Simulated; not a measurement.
# Ga2S3 (Cc): V_Ga (site 2), q = +1

Wanted: the geometry of V_Ga (site 2) at charge +1 in Ga2S3 (Cc), and the states that it brings. We take a cell of 80 host atoms with 1 Ga taken out.

Program: an electronic-structure code. Level of theory: plane-wave PAW DFT, r2SCAN and r2SCANh; relaxation and single points of a defect supercell at fixed charge in a uniform background. Results are calculated unless marked as measured.

This is a report of a sequence of runs, with most program output left out.

In doubt: the hybrid run may have settled on a false gap or state (step 4), so the values of those runs are not to be relied on; a hybrid run on one k-point (step 4), which bears on gaps, levels and energies.

**1. Set-up**

The cell holds 79 atoms: 31 Ga and 48 S. Cell: a = 12.974 Å, b = 12.974 Å, c = 14.120 Å, α = 116.6°, β = 116.6°, γ = 59.7°. It derives from Ga2S3 (space group Cc). Nearest the centre at fractional (0.277, 0.679, 0.435): S38 at 2.20 Å, S26 at 2.32 Å, S25 at 2.32 Å, S27 at 2.33 Å, Ga2 at 3.54 Å, Ga1 at 3.67 Å, Ga32 at 3.75 Å, Ga23 at 3.75 Å. The cell carries charge +1.

Structure file:

The host's dielectric constants go in as inputs: principal values (5.90, 6.08, 6.28) for the electrons alone, principal values (8.38, 9.25, 13.69) with the ions, computed on the host (DFPT, PBEsol).

The cell's shortest repeat is 12.9 Å.

**2. Relaxation, r2SCAN**

Each atom starts 0.03 Å or so off its site in a random direction. Forces are taken at the zone centre alone. The cell holds 1 electron fewer than the neutral one, with a uniform background that keeps it neutral on the whole.

A first try with fixed occupations did not converge (80 cycles in all, 3.5 s). This run has a Fermi–Dirac width of 0.01 eV.

The input, qp1.relax_smeared/input.yaml:

```yaml
crystal:
  lattice:
    - [5.62635049, -3.22913413, -0.00125333]
    - [5.62635049, 3.22913413, -0.00125333]
    - [-3.64324232, 0.0, 6.04713439]
  atoms:
    - { symbol: Ga, position: [0.730583, 0.863285, 0.380538] }
    - { symbol: Ga, position: [0.863285, 0.730583, 0.880538] }
    - { symbol: Ga, position: [0.358338, 0.553477, 0.370722] }
    - { symbol: Ga, position: [0.553477, 0.358338, 0.870722] }
    - { symbol: S, position: [0.74707, 0.572891, 0.497416] }
    - { symbol: S, position: [0.572891, 0.74707, 0.997416] }
    - { symbol: S, position: [0.414269, 0.240025, 0.487967] }
    - { symbol: S, position: [0.240025, 0.414269, 0.987967] }
    - { symbol: S, position: [0.909861, 0.088201, 0.014354] }
    - { symbol: S, position: [0.088201, 0.909861, 0.514354] }
  supercell: [2, 2, 2]
  defects: [{ vacancy: 23 }]
total_charge: 1
basis:
  ecutwfc: 500
  xc_grid: 2
hamiltonian:
  xc: r2scan
kpoints:
  mp_grid: { grid: [1, 1, 1] }
scf:
  occupations: { method: fermi_dirac, width: 0.01 }
  max_iter: 80
output:
  forces: true
  charged_corrections:
    epsilon: [[5.96, 0.0, -0.14], [0.0, 6.08, 0.0], [-0.14, 0.0, 6.22]]
    static_epsilon: [[9.44, 0.0, -2.12], [0.0, 9.25, 0.0], [-2.12, 0.0, 12.63]]
    defect_position: [0.276405, 0.679521, 0.43547]
relax:
  f_tol: 0.02
  max_steps: 60
  random_displacement: { amplitude: 0.03, seed: 9199 }
checkpoint:
  write: "../qp1.relax_smeared.run"
  compress: false
  write_wavefunctions: true
  write_every: 100000
```

The run is started by

```console
dft run input.yaml --threads 32 --pin off --max-ram 131891MiB --backend cuda --events-out ev --progress --plain --runs-dir out
```

Elapsed: 14 s, on 1 × NVIDIA GB200 with 32 threads of Arm Neoverse V2, shared host; peak memory 2.2 GiB; 51 s of CPU time.

Relaxation path:

```
step  energy less that of the first step (eV)  largest force component (eV/Å)
   1                                   0.0000                          1.4639
   2                                  -0.7182                          0.6650
   3                                  -0.9312                          0.2252
   4                                  -1.0019                          0.3584
   5                                  -1.1792                          0.7616
   6                                  -1.5985                          0.9478
   7                                  -1.8931                          1.0732
   8                                  -2.0192                          0.5065
   9                                  -2.0609                          0.2304
  10                                  -2.0188                          0.2902
  11                                  -2.0868                          0.0522
  12                                  -2.0881                          0.0201
  13                                  -2.0878                          0.0342
  14                                  -2.0888                          0.0068
```

Relaxation steps 10, 13 were tried and not accepted.

The atoms that moved most (Å, from the sites as typed, ahead of the random displacement):

```
atom      dx      dy      dz  length
 S38   0.021   0.754  -0.991   1.245
 S26  -0.137  -0.380   0.322   0.516
 S47   0.183   0.261   0.004   0.319
 Ga2   0.049   0.217  -0.214   0.309
 Ga1  -0.095  -0.188  -0.136   0.250
Ga23  -0.014  -0.132   0.187   0.230
  S5  -0.107  -0.156  -0.124   0.226
 S19   0.185  -0.057  -0.072   0.206
```

The largest force component ends at 0.0068 eV/Å, within the tolerance of 0.02 eV/Å. The energy fell by 2.09 eV, counted from the randomly displaced start.

The atoms nearest to the centre after the run:

```
atom  distance (Å)
 S38         1.274
 S26         2.027
 S25         2.415
 S27         2.457
 Ga2         3.327
Ga23         3.549
 S34         3.755
Ga30         3.756
Ga32         3.772
```

Among the atoms that came to bonding distance: S26–S38 2.11 Å (from 3.81).

**3. Levels and charges at this geometry**

This run also reports how far each state near the gap is spread.

The input, qp1.semi/input.yaml:

```yaml
crystal:
  checkpoint: "../qp1.relax_smeared.run"
  host: checkpoint
total_charge: 1
basis:
  ecutwfc: 500
  xc_grid: 2
hamiltonian:
  xc: r2scan
kpoints:
  mp_grid: { grid: [1, 1, 1] }
scf:
  occupations: { method: fermi_dirac, width: 0.01 }
  max_iter: 80
output:
  forces: true
  charged_corrections:
    epsilon: [[5.96, 0.0, -0.14], [0.0, 6.08, 0.0], [-0.14, 0.0, 6.22]]
    static_epsilon: [[9.44, 0.0, -2.12], [0.0, 9.25, 0.0], [-2.12, 0.0, 12.63]]
    defect_position: [0.276405, 0.679521, 0.43547]
  eigenvalues: true
  eigenstates: { localisation: true }
checkpoint:
  read: "../qp1.relax_smeared.run"
  write: "../qp1.semi.run"
  compress: false
  write_wavefunctions: false
  write_every: 100000
```

The job ended after 3 s (1 × NVIDIA GB200 with 32 threads; peak memory 2 GiB).

From eigenstates.tsv, first k-point; energies on the run's zero. The participation number counts the atoms that a state is spread over, of 79; bands count from 0.

```
spin  band  energy (eV)  occupation  participation  largest share on  share
both   339        4.454        2.00           13.6               S79   0.18
both   340        4.540        2.00           11.0               S28   0.18
both   341        4.718        2.00           11.6               S25   0.25
both   342        4.737        2.00           10.9               S25   0.26
both   343        4.785        2.00           20.5               S10   0.10
both   344        4.846        1.91           17.2               S38   0.12
both   345        4.907        0.09           24.5               S38   0.08
both   346        6.909        0.00            8.4               S26   0.20
both   347        7.288        0.00           65.2               Ga2   0.05
both   348        7.773        0.00           63.2               S38   0.04
both   349        7.872        0.00           32.7              Ga52   0.09
```

Under r2SCAN at the zone centre alone, the highest filled state is spread over 17 of 79 atoms, and the lowest empty one, 0.06 eV above it, is spread over 25 of 79 atoms.

**4. Single point, r2SCANh**

Exact exchange opens the gap and lessens the self-interaction that spreads bound carriers; this run is a single point, since a relaxation would cost many times more. This run also reports how far each state near the gap is spread.

qp1.hyb/input.yaml, as its differences from qp1.semi/input.yaml of step 3:

```diff
@@ -8,3 +8,3 @@
 hamiltonian:
-  xc: r2scan
+  xc: r2scanh
 kpoints:
@@ -24,5 +24,5 @@
   read: "../qp1.relax_smeared.run"
-  write: "../qp1.semi.run"
+  write: "../qp1.hyb.run"
   compress: false
-  write_wavefunctions: false
+  write_wavefunctions: true
   write_every: 100000
```

It took 17 s on 1 × NVIDIA GB200 with 32 threads; peak memory 2.5 GiB; 46 s of CPU time.

Under r2SCANh at the zone centre alone the largest force component on this structure is 0.10 eV/Å.

Under r2SCANh at the zone centre alone, the highest filled state is spread over 17 of 79 atoms, and the lowest empty one, 0.32 eV above it, is spread over 24 of 79 atoms.

**5. Outcome**

| Property | Result |
| --- | --- |
| charge | +1 |
| total moment | none, the run has no spin polarisation |
| energy gained in the first finished relaxation of this state as set up | 2.09 eV, from the randomly displaced start |
| largest displacement from the ideal sites (r2SCAN) | 1.25 Å |
| atoms nearest to the centre (r2SCAN) | S 1.27, S 2.03, S 2.42, S 2.46, Ga 3.33, Ga 3.55 Å |
| highest filled state at the first k-point (r2SCAN, zone centre alone) | spread over 17 of 79 atoms |
| lowest empty state at the first k-point (r2SCAN, zone centre alone) | 0.06 eV above it, spread over 25 of 79 atoms |
| highest filled state at the first k-point (r2SCANh, zone centre alone) | spread over 17 of 79 atoms |
| lowest empty state at the first k-point (r2SCANh, zone centre alone) | 0.32 eV above it, spread over 24 of 79 atoms |

In words: At charge +1 the cell relaxes by 2.09 eV from its start (a figure that depends in part on that start) in its first finished relaxation; after the last one (r2SCAN) atoms stand up to 1.25 Å from the ideal sites; at the first k-point (r2SCAN, zone centre alone) the highest filled state is spread over 17 of 79 atoms and the lowest empty one lies 0.06 eV above it. The energy fell by 2.089 eV from the randomly displaced start; against the sites as typed, S38 ends farthest off, by 1.25 Å. Fixed occupations did not converge here, and a width of 0.01 eV did. Filled and empty levels lie under 1 eV apart, and no spin-polarised run was made, so a triplet could lie lower. Keep in mind (r2SCAN results): sampling at the zone centre alone can move energies of charged and open-shell states by tenths of an eV or more in cells of this size; r2SCAN makes the gap too small and tends to spread out bound carriers.

[Logs are printed without paths, hosts, clocks, repeated set-up lines and the standing remarks that a program may print on its own settings, such as how far it seeks lower states.]

[Hosts, paths, dates, database ids (printed as entryN), source tags and the programs' standing remarks are cut or masked in the printed files.]

[A defect's name tells the site on which it was built; relaxed atoms can leave that site.]

[For some hosts the program warned that the k-mesh of the response run may be too coarse for force constants and the static dielectric constant; such warnings are not shown here.]
